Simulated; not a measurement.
# λ, α²F and ρ(T) of ScS (Fm-3m), part 2 of 3

Question: is the lattice of ScS (Fm-3m) stable, and if so, what are its coupling constant and resistivity?

DFT PBEsol, scalar-relativistic, plane waves, PAW; PAW set soft_1.

So far. Step 2 (Relaxing cell and atoms): The largest force is now zero by symmetry and the largest stress component 0.0025 GPa, small enough for phonons. Step 3 (Resistivity: q 2×2×2, k 8×8×8, scattering 12×12×12): The run stops because a mode is imaginary on the scattering mesh, where no scattering rate is defined; denser k meshes, other smearings and, between solved wavevectors, finer q meshes show whether the instability is real. The relaxed cell has a = 5.147 Å (conventional setting).

## 4. Resistivity: q 3×3×3, k 9×9×9, scattering 16×16×16

The next rung changes the q mesh, which sets the reach of the force constants and couplings; the k mesh of the density and its response; the scattering mesh, which samples the Fermi surface.

input.yaml reads:

```yaml
crystal:
  lattice:
    - [0.0, 2.5732640896, 2.5732640896]
    - [2.5732640896, 0.0, 2.5732640896]
    - [2.5732640896, 2.5732640896, 0.0]
  atoms:
    - { symbol: Sc, position: [0.5, 0.5, 0.5] }
    - { symbol: S, position: [0.0, 0.0, 0.0] }
kpoints:
  mp_grid: { grid: [9, 9, 9] }
hamiltonian:
  xc: pbesol
  pseudopotentials: { kind: paw, paw: { folder: soft_1 }, xc_functional: pbe }
scf:
  occupations: { method: methfessel_paxton, width: 0.2 }
output:
  eigenvalues: true
phonons:
  method: dfpt
  qmesh: [3, 3, 3]
  temperatures: { t_max: 1000, t_step: 50 }
  qpath:
    path:
      - [[0.0, 0.0, 0.0], [0.5, 0.0, 0.5], [0.625, 0.25, 0.625]]
      - [[0.375, 0.375, 0.75], [0.0, 0.0, 0.0], [0.5, 0.5, 0.5], [0.5, 0.25, 0.75], [0.5, 0.0, 0.5]]
    npoints: 6
  electrical_resistivity:
    mesh: [16, 16, 16]
    temperatures: [20.0, 50.0, 80.0, 100.0, 150.0, 200.0, 273.0, 300.0, 400.0, 500.0, 600.0, 800.0]
  superconductivity: { mesh: [16, 16, 16] }
```

The run is started by

```
> dft run input.yaml --threads 16 --pin off --max-ram 92160MiB --backend cuda --events-out ev --progress --plain --runs-dir out --max-vram 78GiB
```

Numbers of over 12 decimals in the logs are rounded to 6 here.

Log:

```text
[...]
Crystal: 2 atoms, lattice volume = 34.079 Å³
Basis set: ecut = 420 eV, 645 PW (Γ), exchange–correlation on 50×50×50 points (8 copies of the dense FFT grid, shifted against one another)
Bands: 13, of which v1, the nominal top of the filled ones, is band 9 counted from 1 (8 counted from 0)
Symmetry: 48 space group operations
k-points: 35 of 729
[...]
SCF iter   1: F=—  HF=-3000.390315 eV  |F-HF|=—  |Δ(HF+E_count)|=         —  Δρ=3.08e-2  dr2=3.93e-1  ethr=3.10e-3  ⟨swp⟩=6.1  Hψ=5882  notcnv=0
[...]
SCF iter   2: F=—  HF=-3000.305850 eV  |F-HF|=—  |Δ(HF+E_count)|=   8.45e-2  S|Δr|=    0.00e0  Δρ=1.27e-2  dr2=6.78e-2  ethr=2.31e-3  ⟨swp⟩=2.0  Hψ=1113  notcnv=0  defer=13
[...]
SCF iter   8: F=-3000.288865 eV  HF=-3000.288865 eV  |F-HF|=4.55e-13  |Δ(HF+E_count)|=  5.00e-12  S|Δr|=    0.00e0  Δρ=1.37e-8  dr2=4.26e-14  ethr=1.00e-12  ⟨swp⟩=8.6  Hψ=2600  notcnv=0
SCF 1 converged in 8 iterations: F = -3000.288865 eV  dr2 = 4.26e-14
[...]
phonons: the bands overlap, so this run is a metal and interpolates without the dipole-dipole term. If the crystal is really an insulator or semiconductor, its LO-TO splitting is missing
[...]
NSCF: frozen V_eff on 35 k-points, pencils in batches of 32, up to order 68
[...]
NSCF: frozen V_eff on 35 k-points
[...]
DFPT response loops at q = (0, 0, 0) (fractional): preconditioner auto → Kerker (q_TF=auto, 2.430 Å⁻¹) (partly filled bands, converged f_vac=0.000); β = 1.00, the filter's whole step (`scf.mixing.beta` (0.50) is not read by the response loops under this deck's `scf.mixing.preconditioner`; to damp them name `kerker` or `kerker_dos`, under which they read `scf.mixing.beta`, and type it under 1.00, their step now; both keys bind the ground state too); Anderson in place of MSR1; while a model of the screening serves, it and β = 1 on shorter waves in the place of filter and β
[...]
Bands: 17, of which v1, the nominal top of the filled ones, is band 9 counted from 1 (8 counted from 0)
[...]
SCF 2 converged in 8 iterations: F = -3000.288865 eV  dr2 = 4.29e-14
[...]
SCF converged after 8 iterations
[...]
mean free path at 50 K (of a tensor a third of its trace): 111 nm by what each carries, 76.4 by the Fermi surface alone
  Hall coefficient in a weak field at 50 K (a third of the trace): -2.018e-10 m³/C (as a tensor it moves by 12.9 % between the two finest meshes); by each state's relaxation time: -1.790e-10 m³/C; by a constant relaxation time: -1.686e-10 m³/C
[...]
the resistivity times a path that all electrons share, by the Fermi surface of the deck's mesh alone (a third of the trace): 8.987e-16 Ω·m²
  not converged in the mesh (λ; the resistivity at 20 K by 5.30 %; the resistivity at 200 K by 2.43 %; the resistivity at 273 K by 2.77 %; the resistivity at 300 K by 2.83 %; the resistivity at 400 K by 2.95 %; the resistivity at 500 K by 3.03 %; the resistivity at 600 K by 3.11 %; the resistivity at 800 K by 3.29 %): between neighbouring meshes, the two finest first, λ moves by 1.86 % and 12.74 %, λ_tr by 0.68 % and 17.58 % and the resistivity by up to 5.30 % and 68.66 %; an estimate, no bound, puts it up to 6.9e-7 % above the Boltzmann equation's exact value after up to 8 iterations (at most 30 are made, fewer where the estimate is under 1.0e-6 % of each spin channel's own resistivity)
  vibrations of 27 cells: unjudged by the run; compare a larger repeat
  the changes of the potential over all sites missed a rigid shift's by 0.00 % (the site terms' by 0.01 %)
  at the force constants' own smearing the fine mesh and the k-points of their solves give squared frequencies that differ by 11.0 % of the larger at the most, at (0, 0.3333, 0.3333)
--- Superconductivity: potentials and phonons of a 3×3×3 supercell ---
           mesh         λ    ħω_log (meV)  μ* declared at (meV)
       16×16×16    0.7664          17.140               20.568
          8×8×8    0.7807          17.388               20.908
          4×4×4    0.8802          14.675               18.642
  λ by the species' shares of the modes' patterns: Sc 0.5917, S 0.1748
  with the Fermi level up to 42.0 meV (the hardest mode) off, states and modes as they are: density of states 0.4996 to 0.5104 /eV of one spin and cell, λ 0.7462 to 0.7882
  transition temperature on the deck's mesh (K), isotropic and anisotropic, restricted to the Fermi surface (FSR) and over the full bandwidth (FBW), and the last with the density of states resolved in a narrower window:
        μ*   McMillan   Allen–Dynes      iso. FSR      iso. FBW    aniso. FSR    aniso. FBW  narrow window
      0.08      9.750        10.220         9.697         9.695        10.407        10.405         10.406
      0.10      8.518         8.891         8.291         8.290         9.027         9.025          9.026
      0.12      7.342         7.635         6.992         6.991         7.748         7.746          7.747
      0.13      6.778         7.036         6.385         6.384         7.148         7.146          7.146
      0.14      6.230         6.458         5.806         5.805         6.574         6.572          6.573
      0.16      5.191         5.366         4.737         4.737         5.507         5.505          5.506
      0.20      3.365         3.462         2.962         2.962         3.703         3.702          3.702
  isotope coefficients −∂ln Tc/∂ln M under μ* = 0.13, the force constants as they are, of the isotropic transitions restricted to the Fermi surface and over the full bandwidth: Sc 0.374 and 0.374, S 0.047 and 0.047
  gaps at the Fermi level over the full bandwidth under μ* = 0.1, 2.256 K: 0.583 to 1.643 meV
[...]
not converged in the mesh (the transition temperature): between neighbouring meshes, the two finest first, λ moves by 1.86 % and 12.74 % and the anisotropic transition temperature over the full bandwidth at μ* = 0.13 by 7.97 % and 9.26 %; converged means that the two finest part by at most 2.00 % and 5.00 %
  vibrations of 27 cells: unjudged by the run; compare a larger repeat
[...]
```

It took 19 s on 1 × NVIDIA GB200 with 16 threads of Arm Neoverse V2, shared host; peak memory 2.6 GiB.

The column dr2 measures how far the density is from self-consistency, as an energy; F and HF (Harris–Foulkes) agree once it is small.

Numbers from this step:

| Item | Value |
| --- | --- |
| zero point energy | 0.08532 eV/cell |
| share of imaginary modes in the plain interpolation between solved wavevectors | 0 |
| highest frequency, solved or plainly interpolated | 339 cm⁻¹ |
| Debye temperature (second moment) | 458 K |
| resistivity at 300 K | 29.36 μΩ cm |
| coupling constant λ | 0.7664 |
| density of states at the Fermi level | 0.5043 states/eV a spin and cell |
| log mean phonon energy ħω_log | 17.14 meV |
| transport coupling constant λ_tr | 1.158, 1.158, 1.158 (xx, yy, zz) |
| Drude plasma energy | 6.562, 6.562, 6.562 eV (xx, yy, zz) |
| resistivity times mean free path | 8.987, 8.987, 8.987 × 10⁻¹⁶ Ω m² (xx, yy, zz) |
| second-moment phonon energy ħω₂ | 20.57 meV |
| coupling λ by branch | 0.387, 0.124, 0.156, 0.0345, 0.0347, 0.0295 (branches by rank of frequency) |

Phonon-limited, linearised Boltzmann equation on a 16x16x16 mesh. The resistivity, along x by temperature:

```
temperature (K)  resistivity, along x (μΩ cm)
             20                        0.0126
             50                          1.18
             80                          4.39
            100                          6.82
            150                          12.8
            200                          18.5
            273                          26.5
            300                          29.4
            400                          39.9
            500                          50.2
            600                          60.4
            800                          80.4
```

By its own test the run is not converged in the mesh. λ = 0.766 and 29.4 μΩ cm at 300 K.

## 5. Resistivity: q 4×4×4, k 12×12×12, scattering 20×20×20

The next rung changes the q mesh, which sets the reach of the force constants and couplings; the k mesh of the density and its response; the scattering mesh, which samples the Fermi surface.

input.yaml, the sections that differ from step 4:

```yaml
kpoints:
  mp_grid: { grid: [12, 12, 12] }
phonons:
  method: dfpt
  qmesh: [4, 4, 4]
  temperatures: { t_max: 1000, t_step: 50 }
  qpath:
    path:
      - [[0.0, 0.0, 0.0], [0.5, 0.0, 0.5], [0.625, 0.25, 0.625]]
      - [[0.375, 0.375, 0.75], [0.0, 0.0, 0.0], [0.5, 0.5, 0.5], [0.5, 0.25, 0.75], [0.5, 0.0, 0.5]]
    npoints: 6
  electrical_resistivity:
    mesh: [20, 20, 20]
    temperatures: [20.0, 50.0, 80.0, 100.0, 150.0, 200.0, 273.0, 300.0, 400.0, 500.0, 600.0, 800.0]
  superconductivity: { mesh: [20, 20, 20] }
# crystal, hamiltonian, scf, output: as in step 4
```

Log:

```text
[...]
Crystal: 2 atoms, lattice volume = 34.079 Å³
Basis set: ecut = 420 eV, 645 PW (Γ), exchange–correlation on 50×50×50 points (8 copies of the dense FFT grid, shifted against one another)
Bands: 13, of which v1, the nominal top of the filled ones, is band 9 counted from 1 (8 counted from 0)
Symmetry: 48 space group operations
k-points: 72 of 1728
[...]
0.16      4.966         5.123         4.543         4.541         5.195         5.195          5.195
      0.20      3.134         3.219         2.768         2.763         3.380         3.378          3.380
[...]
not converged in the mesh (λ, the transition temperature): between neighbouring meshes, the two finest first, λ moves by 3.05 % and 1.81 % and the anisotropic transition temperature over the full bandwidth at μ* = 0.13 by 6.31 % and 2.75 %; converged means that the two finest part by at most 2.00 % and 5.00 %
  vibrations of 64 cells: unjudged by the run; compare a larger repeat
[...]
[key lines of the parts left out:]
SCF converged after 8 iterations
```

It took 32 s on 1 × NVIDIA GB200 with 16 threads; peak memory 3.3 GiB; 4.4 min of CPU time.

This step gave:

```
zero point energy                                 : 0.08522 eV/cell
highest frequency, solved or plainly interpolated : 338.1 cm⁻¹
Debye temperature (second moment)                 : 457 K
resistivity at 300 K                              : 27.47 μΩ cm
coupling constant λ                               : 0.7438
density of states at the Fermi level              : 0.5056 states/eV a spin and cell
log mean phonon energy ħω_log                     : 17.98 meV
transport coupling constant λ_tr                  : 1.1, 1.1, 1.1 (xx, yy, zz)
Drude plasma energy                               : 6.628, 6.628, 6.628 eV (xx, yy, zz)
resistivity times mean free path                  : 8.838, 8.838, 8.838 × 10⁻¹⁶ Ω m² (xx, yy, zz)
second-moment phonon energy ħω₂                   : 21.08 meV
coupling λ by branch                              : 0.352, 0.13, 0.162, 0.0348, 0.0352, 0.0298 (branches by rank of frequency)
```

The Eliashberg function α²F has structure finer than the step of the table below, so its rows give means over 1 meV, whole bins alone (the curve runs from 0.164 to 41.8 meV). Peaks (meV: height): α²F 14.6: 1.03, 15.9: 0.826, 18.8: 0.533, 22.4: 0.637, 40.5: 0.797; α²F tr 14.6: 1.90, 18.8: 0.737, 22.4: 0.715, 40.5: 0.761.

Table of Eliashberg function α²F by phonon energy; means over each step:

```
phonon energy (meV)      α²F   α²F tr
                  2   8.1e-5   2.2e-6
                  3   7.4e-4   8.9e-5
                  4  0.00146   2.2e-4
                  5  0.00275   6.0e-4
                  6  0.00430  0.00116
                  7  0.00654  0.00207
                  8  0.00903  0.00339
                  9   0.0128  0.00545
                 10   0.0170  0.00813
                 11   0.0480   0.0641
                 12    0.179    0.318
                 13    0.227    0.407
                 14    0.646     1.20
                 15    0.865     1.57
                 16    0.654     1.01
                 17    0.345    0.505
                 18    0.424    0.596
                 19    0.502    0.698
                 20    0.409    0.571
                 21    0.360    0.478
                 22    0.436    0.515
                 23    0.133    0.165
                 24  0.00135  0.00229
                 25        0        0
                 26        0        0
                 27        0        0
                 28        0        0
                 29        0        0
                 30        0        0
                 31        0        0
                 32        0        0
                 33        0        0
                 34        0        0
                 35  0.00968   0.0126
                 36    0.129    0.146
                 37    0.249    0.250
                 38    0.284    0.274
                 39    0.336    0.313
                 40    0.606    0.599
                 41    0.322    0.313
```

The run reports squared frequencies that differ by up to 48 % between the solve mesh and the fine mesh. By its own test the run is not converged in the mesh. λ = 0.744 and 27.5 μΩ cm at 300 K, against 0.766 and 29.4 in the run with q 3×3×3, k 9×9×9, scattering 16×16×16 (-2.9 % and -6.4 %).

## 6. Resistivity: q 4×4×4, k 16×16×16, scattering 24×24×24

The next rung changes the k mesh of the density and its response; the scattering mesh, which samples the Fermi surface.

Edit input.yaml of step 5 so:

```diff
@@ -9,3 +9,3 @@
 kpoints:
-  mp_grid: { grid: [12, 12, 12] }
+  mp_grid: { grid: [16, 16, 16] }
 hamiltonian:
@@ -27,4 +27,4 @@
   electrical_resistivity:
-    mesh: [20, 20, 20]
+    mesh: [24, 24, 24]
     temperatures: [20.0, 50.0, 80.0, 100.0, 150.0, 200.0, 273.0, 300.0, 400.0, 500.0, 600.0, 800.0]
-  superconductivity: { mesh: [20, 20, 20] }
+  superconductivity: { mesh: [24, 24, 24] }
```

Log:

```text
[...]
Crystal: 2 atoms, lattice volume = 34.079 Å³
Basis set: ecut = 420 eV, 645 PW (Γ), exchange–correlation on 50×50×50 points (8 copies of the dense FFT grid, shifted against one another)
Bands: 13, of which v1, the nominal top of the filled ones, is band 9 counted from 1 (8 counted from 0)
Symmetry: 48 space group operations
k-points: 145 of 4096
[...]
0.20      2.980         3.060         2.628         2.629         3.210         3.210          3.208
[...]
converged in the mesh: between neighbouring meshes, the two finest first, λ moves by 0.47 % and 6.08 % and the anisotropic transition temperature over the full bandwidth at μ* = 0.13 by 0.20 % and 10.82 %; converged means that the two finest part by at most 2.00 % and 5.00 %
  vibrations of 64 cells: unjudged by the run; compare a larger repeat
[...]
[key lines of the parts left out:]
SCF converged after 8 iterations
```

The job ended after 47 s (1 × NVIDIA GB200 with 16 threads; peak memory 3.5 GiB; 7.4 min of CPU time).

This step gave:

```yaml
zero_point_energy: 0.08462 eV/cell
highest_frequency_solved_or_plainly_interpolated: 337.8 cm⁻¹
debye_temperature_second_moment: 455 K
resistivity_at_300_k: 27 μΩ cm
coupling_constant_lambda: 0.7352
density_of_states_at_the_fermi_level: 0.4987 states/eV a spin and cell
log_mean_phonon_energy_omega_log: 17.94 meV
transport_coupling_constant_lambda_tr: 1.088, 1.088, 1.088 (xx, yy, zz)
drude_plasma_energy: 6.662, 6.662, 6.662 eV (xx, yy, zz)
resistivity_times_mean_free_path: 8.792, 8.792, 8.792 × 10⁻¹⁶ Ω m² (xx, yy, zz)
second_moment_phonon_energy_omega: 21.05 meV
coupling_lambda_by_branch: 0.352, 0.126, 0.159, 0.0344, 0.0348, 0.0295 (branches by rank of frequency)
```

By its own test the run is not converged in the mesh. λ = 0.735 and 27 μΩ cm at 300 K, against 0.744 and 27.5 in the run with q 4×4×4, k 12×12×12, scattering 20×20×20 (-1.2 % and -1.7 %).

(Continued in part 3 of 3.)

[Logs are printed without paths, hosts, clocks, repeated set-up lines and the standing remarks that a program may print on its own settings, such as how far it seeks lower states.]

[Hosts, paths, dates, database ids (printed as entryN), source tags and the programs' standing remarks are cut or masked in the printed files.]
